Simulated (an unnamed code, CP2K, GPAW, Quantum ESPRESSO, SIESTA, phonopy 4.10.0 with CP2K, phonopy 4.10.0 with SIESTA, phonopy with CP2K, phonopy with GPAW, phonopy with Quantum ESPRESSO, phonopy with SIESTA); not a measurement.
# BaTiO3 (Pm-3m): frozen phonons in the unit cell, part 2 of 2

Wanted: relaxed cell and Γ modes of BaTiO3 (Pm-3m), from more than one program.

unnamed code; DFT LDA, scalar-relativistic, plane waves, PAW (first level; the others are named where they enter).

So far, highest optical zone-centre mode (no LO-TO term) (cm⁻¹): step 6 (reference phonons by linear response, LDA) 480; step 8 (force constants by phonopy, GPAW LDA) 501; step 11 (force constants by phonopy, Quantum ESPRESSO LDA) 483.

## Step 13: Displaced cells, SIESTA LDA DZP

Strictly confined atomic orbitals (DZP) keep the basis small; forces then carry an error of the basis and a ripple from the real-space grid.

This step: DFT LDA, numerical atomic orbitals (DZP), PseudoDojo norm-conserving pseudopotentials converted to PSML (SIESTA 5.4.2).

forces.py

```python
import os
import numpy as np
from ase.io import read, write
from ase.units import Rydberg
from ase.calculators.siesta import Siesta
from ase.calculators.siesta.parameters import Species
from glob import glob

def calculator(label):
    return Siesta(label='siesta', directory=label, command='mpirun -n 4 siesta < PREFIX.fdf > PREFIX.out', xc='PW92', basis_set='DZP',
                  energy_shift=0.02 * Rydberg, mesh_cutoff=800 * Rydberg, spin='non-polarized', pseudo_path=os.path.abspath('pseudo'), symlink_pseudos=True,
                  species=[Species(symbol=e, basis_set='DZP', pseudopotential=e + '.psml') for e in ['Ba', 'Ti', 'O']],
                  fdf_arguments={'kgrid.MonkhorstPack': ['6 0 0 0.0', '0 6 0 0.0', '0 0 6 0.0'], 'SCF.DM.Tolerance': 1e-6, 'MaxSCFIterations': 200, 'SCF.MustConverge': True,
                                 'ElectronicTemperature': '0.01 eV', 'SCF.Mixer.Weight': 0.2, 'SCF.Mixer.History': 8, 'Diag.ParallelOverK': True,
                                 'Grid.CellSampling': ['0.5 0.5 0.0', '0.5 0.0 0.5', '0.0 0.5 0.5']})

forces = []
for name in sorted(glob('POSCAR-*')):
    atoms = read(name, format='vasp')
    atoms.calc = calculator(name.replace('POSCAR', 'disp'))
    forces.append(atoms.get_forces())
    print(name, 'energy', round(atoms.get_potential_energy(), 6), 'eV  largest force', round(float(abs(forces[-1]).max()), 5), 'eV/A', flush=True)
np.save('forces.npy', np.array(forces))
```

POSCAR

```
Ba Ti O 
 1.0000000000000000
     3.9345182367053648    0.0000000000000000    0.0000000000000000
     0.0000000000000000    3.9345182367053648    0.0000000000000000
     0.0000000000000000    0.0000000000000000    3.9345182367053648
 Ba  Ti  O  
   1   1   3
Direct
  0.5000000000000000  0.5000000000000000  0.5000000000000000
  0.0000000000000000  0.0000000000000000 -0.0000000000000000
  0.5000000000000000 -0.0000000000000000 -0.0000000000000000
  0.0000000000000000  0.5000000000000000 -0.0000000000000000
  0.0000000000000000  0.0000000000000000  0.5000000000000000
```

displace.py

```python
import phonopy
from phonopy.interface.calculator import read_crystal_structure, write_supercells_with_displacements

cell, info = read_crystal_structure('POSCAR', interface_mode='vasp')
ph = phonopy.Phonopy(cell, supercell_matrix=[1, 1, 1], primitive_matrix='P')
ph.generate_displacements(distance=0.03)
write_supercells_with_displacements('vasp', ph.supercell, ph.supercells_with_displacements)
ph.save('phonopy_disp.yaml')
print(len(ph.supercells_with_displacements), 'displaced supercells of', len(ph.supercell), 'atoms')
```

Run with:

```bash
$ python displace.py
$ python forces.py
```

Numbers from this step:

| Item | Value |
| --- | --- |
| net force left over, by displaced cell | 1.90e-4, 0.00105, 5.50e-4 eV/Å |

The largest force components lie between 0.14 and 0.31 eV/Å.

## Step 14: From forces to phonons, SIESTA LDA DZP

phonons.py

```python
import numpy as np
import phonopy

ph = phonopy.load('phonopy_disp.yaml', produce_fc=False, is_nac=False)
f = np.load('forces.npy')
ph.forces = f - f.mean(axis=1, keepdims=True)
ph.produce_force_constants()
ph.symmetrize_force_constants()
ph.run_qpoints([[0, 0, 0]])
print('THz', np.round(ph.qpoints.frequencies[0], 3))
ph.set_irreps([0, 0, 0], degeneracy_tolerance=0.05)
ph.show_irreps()
```

Run with:

```bash
$ python phonons.py
```

Numbers from this step:

```
highest optical zone-centre mode (no LO-TO term) : 490.1 cm⁻¹
lowest optical zone-centre mode                  : -219.8 cm⁻¹
```

No LO-TO term; unit eigenvectors of the mass-weighted matrix. The modes at Γ (shares of kinetic energy by element, %) (negative means imaginary):

```
mode  frequency (cm⁻¹)  symmetry  Ba %  Ti %  O %
   1            -219.8       T1u     0    47   53
   2            -219.8       T1u     0    47   53
   3            -219.8       T1u     0    47   53
   4               0.0       T1u    59    21   21
   5               0.0       T1u    59    21   21
   6               0.0       T1u    59    21   21
   7             224.4       T1u    41    31   28
   8             224.4       T1u    41    31   28
   9             224.4       T1u    41    31   28
  10             307.7       T2u     0     0  100
  11             307.7       T2u     0     0  100
  12             307.7       T2u     0     0  100
  13             490.1       T1u     0     2   98
  14             490.1       T1u     0     2   98
  15             490.1       T1u     0     2   98
```

The highest optical mode goes from 480 cm⁻¹ in the first level to 490 cm⁻¹ in the same cell.

## Step 15: Side by side: unnamed-code LDA and SIESTA LDA DZP

Numbers from this step:

```yaml
root_mean_square_difference: 39.56 cm⁻¹
largest_difference: 60.1 cm⁻¹
```

Optical modes, paired by symmetry label. Frequencies side by side, by row:

```
q (reciprocal lattice)  mode  unnamed LDA (cm⁻¹)  SIESTA LDA DZP (cm⁻¹)
                 0 0 0     1             -159.7                 -219.8
                 0 0 0     2             -159.7                 -219.8
                 0 0 0     3             -159.7                 -219.8
                 0 0 0     7              180.6                  224.4
                 0 0 0     8              180.6                  224.4
                 0 0 0     9              180.6                  224.4
                 0 0 0    10              282.8                  307.7
                 0 0 0    11              282.8                  307.7
                 0 0 0    12              282.8                  307.7
                 0 0 0    13              479.7                  490.1
                 0 0 0    14              479.7                  490.1
                 0 0 0    15              479.7                  490.1
```

The largest difference on the solved modes is 60.1 cm⁻¹, 13 % of the first level's highest frequency, on a mode that goes from 160i to 220i cm⁻¹.

## Step 16: Displaced cells, CP2K GFN1-xTB

Extended tight binding keeps a minimal basis and fitted matrix elements, to save cost against DFT; its parameters were fitted to molecules.

This step: GFN1-xTB tight binding, periodic (CP2K 2026.2).

forces.py

```python
import os
import numpy as np
from ase.io import read, write
from ase.calculators.cp2k import CP2K
from glob import glob

INP = '''&FORCE_EVAL
 &DFT
  &QS
   METHOD xTB
   EPS_DEFAULT 1E-12
   &XTB
    GFN_TYPE 1
    DO_EWALD T
    CHECK_ATOMIC_CHARGES F
   &END
  &END
  &POISSON
   &EWALD
    EWALD_TYPE SPME
    ALPHA 1.0
    GMAX 75
   &END
  &END
  &KPOINTS
   SCHEME MONKHORST-PACK 6 6 6
   GAMMA_CENTERED T
  &END
  &SCF
   EPS_SCF 1E-6
   SCF_GUESS ATOMIC
   ADDED_MOS 10
   &DIAGONALIZATION
   &END
   &MIXING
    METHOD BROYDEN_MIXING
    ALPHA 0.2
    NBUFFER 10
   &END
   &SMEAR
    METHOD FERMI_DIRAC
    ELECTRONIC_TEMPERATURE 300
   &END
  &END
 &END
&END'''

def calculator(label):
    return CP2K(command='mpirun -n 4 cp2k.psmp -s', label=label, xc=None, basis_set=None, basis_set_file=None, potential_file=None,
                pseudo_potential=None, cutoff=None, max_scf=200, poisson_solver=None, stress_tensor=False, print_level='MEDIUM', inp=INP)

forces = []
for name in sorted(glob('POSCAR-*')):
    atoms = read(name, format='vasp')
    atoms.calc = calculator(name.replace('POSCAR', 'disp'))
    forces.append(atoms.get_forces())
    print(name, 'energy', round(atoms.get_potential_energy(), 6), 'eV  largest force', round(float(abs(forces[-1]).max()), 5), 'eV/A', flush=True)
    atoms.calc.close()
np.save('forces.npy', np.array(forces))
```

POSCAR is that of step 13.

displace.py is that of step 13.

Run with:

```bash
$ python displace.py
$ python forces.py
```

Worked out from the results:

```yaml
net_force_left_over_by_displaced_cell: 0, 0, 0 eV/Å
```

The largest force components lie between 0.25 and 0.29 eV/Å.

## Step 17: Force constants by phonopy, CP2K GFN1-xTB

phonons.py is that of step 14.

Run with:

```bash
$ python phonons.py
```

Worked out from the results:

```
highest optical zone-centre mode (no LO-TO term) : 532.3 cm⁻¹
lowest optical zone-centre mode                  : 190.9 cm⁻¹
```

No LO-TO term; unit eigenvectors of the mass-weighted matrix. The modes at Γ (shares of kinetic energy by element, %):

```
mode  frequency (cm⁻¹)  symmetry  Ba %  Ti %  O %
   1               0.0       T1u    59    21   21
   2               0.0       T1u    59    21   21
   3               0.0       T1u    59    21   21
   4             190.9       T1u    37    53   10
   5             190.9       T1u    37    53   10
   6             190.9       T1u    37    53   10
   7             335.1       T1u     4    26   70
   8             335.1       T1u     4    26   70
   9             335.1       T1u     4    26   70
  10             367.1       T2u     0     0  100
  11             367.1       T2u     0     0  100
  12             367.1       T2u     0     0  100
  13             532.3       T1u     1     0   99
  14             532.3       T1u     1     0   99
  15             532.3       T1u     1     0   99
```

Displacements in mode 5 (190.9 cm⁻¹), the largest set to 1:
```
Ba1  0.01 -0.28 -0.49
Ti2 -0.02  0.58  1.00
O3  -0.01  0.17  0.30
O4  -0.01  0.36  0.30
O5  -0.01  0.17  0.62
```

Displacements in mode 15 (532.3 cm⁻¹), the largest set to 1:
```
Ba1  0.00 -0.03  0.03
Ti2  0.00  0.04 -0.05
O3   0.00  0.47 -0.57
O4   0.00 -0.82 -0.57
O5   0.00  0.47  1.00
```

The highest optical mode goes from 480 cm⁻¹ in the first level to 532 cm⁻¹ in the same cell, which was relaxed with LDA and not with GFN1-xTB. The imaginary modes of the first level are gone.

## Step 18: Side by side: unnamed-code LDA and CP2K GFN1-xTB

Numbers from this step:

```yaml
root_mean_square_difference: 197.9 cm⁻¹
largest_difference: 350.6 cm⁻¹
```

Optical modes, paired by symmetry label. Frequencies side by side, by row:

```
q (reciprocal lattice)  mode  unnamed LDA (cm⁻¹)  CP2K GFN1-xTB (cm⁻¹)
                 0 0 0     1             -159.7                 190.9
                 0 0 0     2             -159.7                 190.9
                 0 0 0     3             -159.7                 190.9
                 0 0 0     7              180.6                 335.1
                 0 0 0     8              180.6                 335.1
                 0 0 0     9              180.6                 335.1
                 0 0 0    10              282.8                 367.1
                 0 0 0    11              282.8                 367.1
                 0 0 0    12              282.8                 367.1
                 0 0 0    13              479.7                 532.3
                 0 0 0    14              479.7                 532.3
                 0 0 0    15              479.7                 532.3
```

The largest difference on the solved modes is 350.6 cm⁻¹, 73 % of the first level's highest frequency, on a mode that goes from 160i to 191 cm⁻¹.

## Step 19: The ladder

Results are set side by side.

Optical modes at the zone centre, no LO-TO term. Levels:

```
                          level  volume (Å³/atom)  highest (cm⁻¹)  median (cm⁻¹)  lowest optical (cm⁻¹)  imaginary modes  CPU time (s)
                    unnamed LDA             12.18           479.7          231.7                 -159.7                3          75.8
                   GPAW LDA 400             12.18           500.8          238.2                   -196                3             –
Quantum ESPRESSO LDA JTH PAW 50             12.18           482.9          239.5                 -139.5                3             –
                 SIESTA LDA DZP             12.18           490.1          266.1                 -219.8                3             –
                  CP2K GFN1-xTB             12.18           532.3          351.1                  190.9                0             –
```

The highest mode spans 479.7 to 532.3 cm⁻¹ over the rows.

## Step 20: Outcome

| Property | Result |
| --- | --- |
| space group after relaxation | Pm-3m |
| volume per atom | 12.2 Å³ |
| gap on the k-mesh | 1.83 eV |
| highest and lowest optical mode, unnamed-code LDA | 480 and -160 cm⁻¹ |
| highest and lowest optical mode, GPAW LDA 400 | 501 and -196 cm⁻¹ |
| highest and lowest optical mode, Quantum ESPRESSO LDA JTH PAW 50 | 483 and -140 cm⁻¹ |
| highest and lowest optical mode, SIESTA LDA DZP | 490 and -220 cm⁻¹ |
| highest and lowest optical mode, CP2K GFN1-xTB | 532 and 191 cm⁻¹ |
| highest optical zone-centre mode (no LO-TO term) (first level) | 479.7 cm⁻¹ |

**Reading.** With unnamed-code LDA the optical modes of BaTiO3 at the zone centre run from 160i to 480 cm⁻¹, so the structure is a saddle point at this level. Without the LO-TO term the highest polar mode is the transverse one. In the first level's cell, Quantum ESPRESSO LDA JTH PAW 50 misses unnamed-code LDA by 2.4 %, and CP2K GFN1-xTB, the farthest, misses it by 41 % of its highest frequency (root mean square). Of the further levels GPAW LDA 400 and SIESTA LDA DZP stand closest, 5.1 % apart by the same measure. Imaginary modes count as negative numbers here; near zero a small change of the force constants moves a frequency far, so these shares overstate differences in soft modes and another measure could rank the levels otherwise. Only unnamed-code LDA, GPAW LDA 400, Quantum ESPRESSO LDA JTH PAW 50 and SIESTA LDA DZP have imaginary modes at the zone centre. No LO-TO term was added to the displaced-cell results, so polar modes near Γ lack their splitting. Fitted and semiempirical models are trusted only near the systems that they were fitted to. These are harmonic frequencies at zero temperature: anharmonic shifts and linewidths and thermal expansion are left out. Spin-orbit coupling is left out, which can matter for the heavy elements here.

[Host names and launcher messages were left out of these logs when they were recorded.]

[Logs are printed without paths, hosts, clocks, repeated set-up lines and the standing remarks that a program may print on its own settings, such as how far it seeks lower states.]

[Hosts, paths, dates, database ids (printed as entryN), source tags and the programs' standing remarks are cut or masked in the printed files.]

[This study's Quantum ESPRESSO runs used version 7.5.]
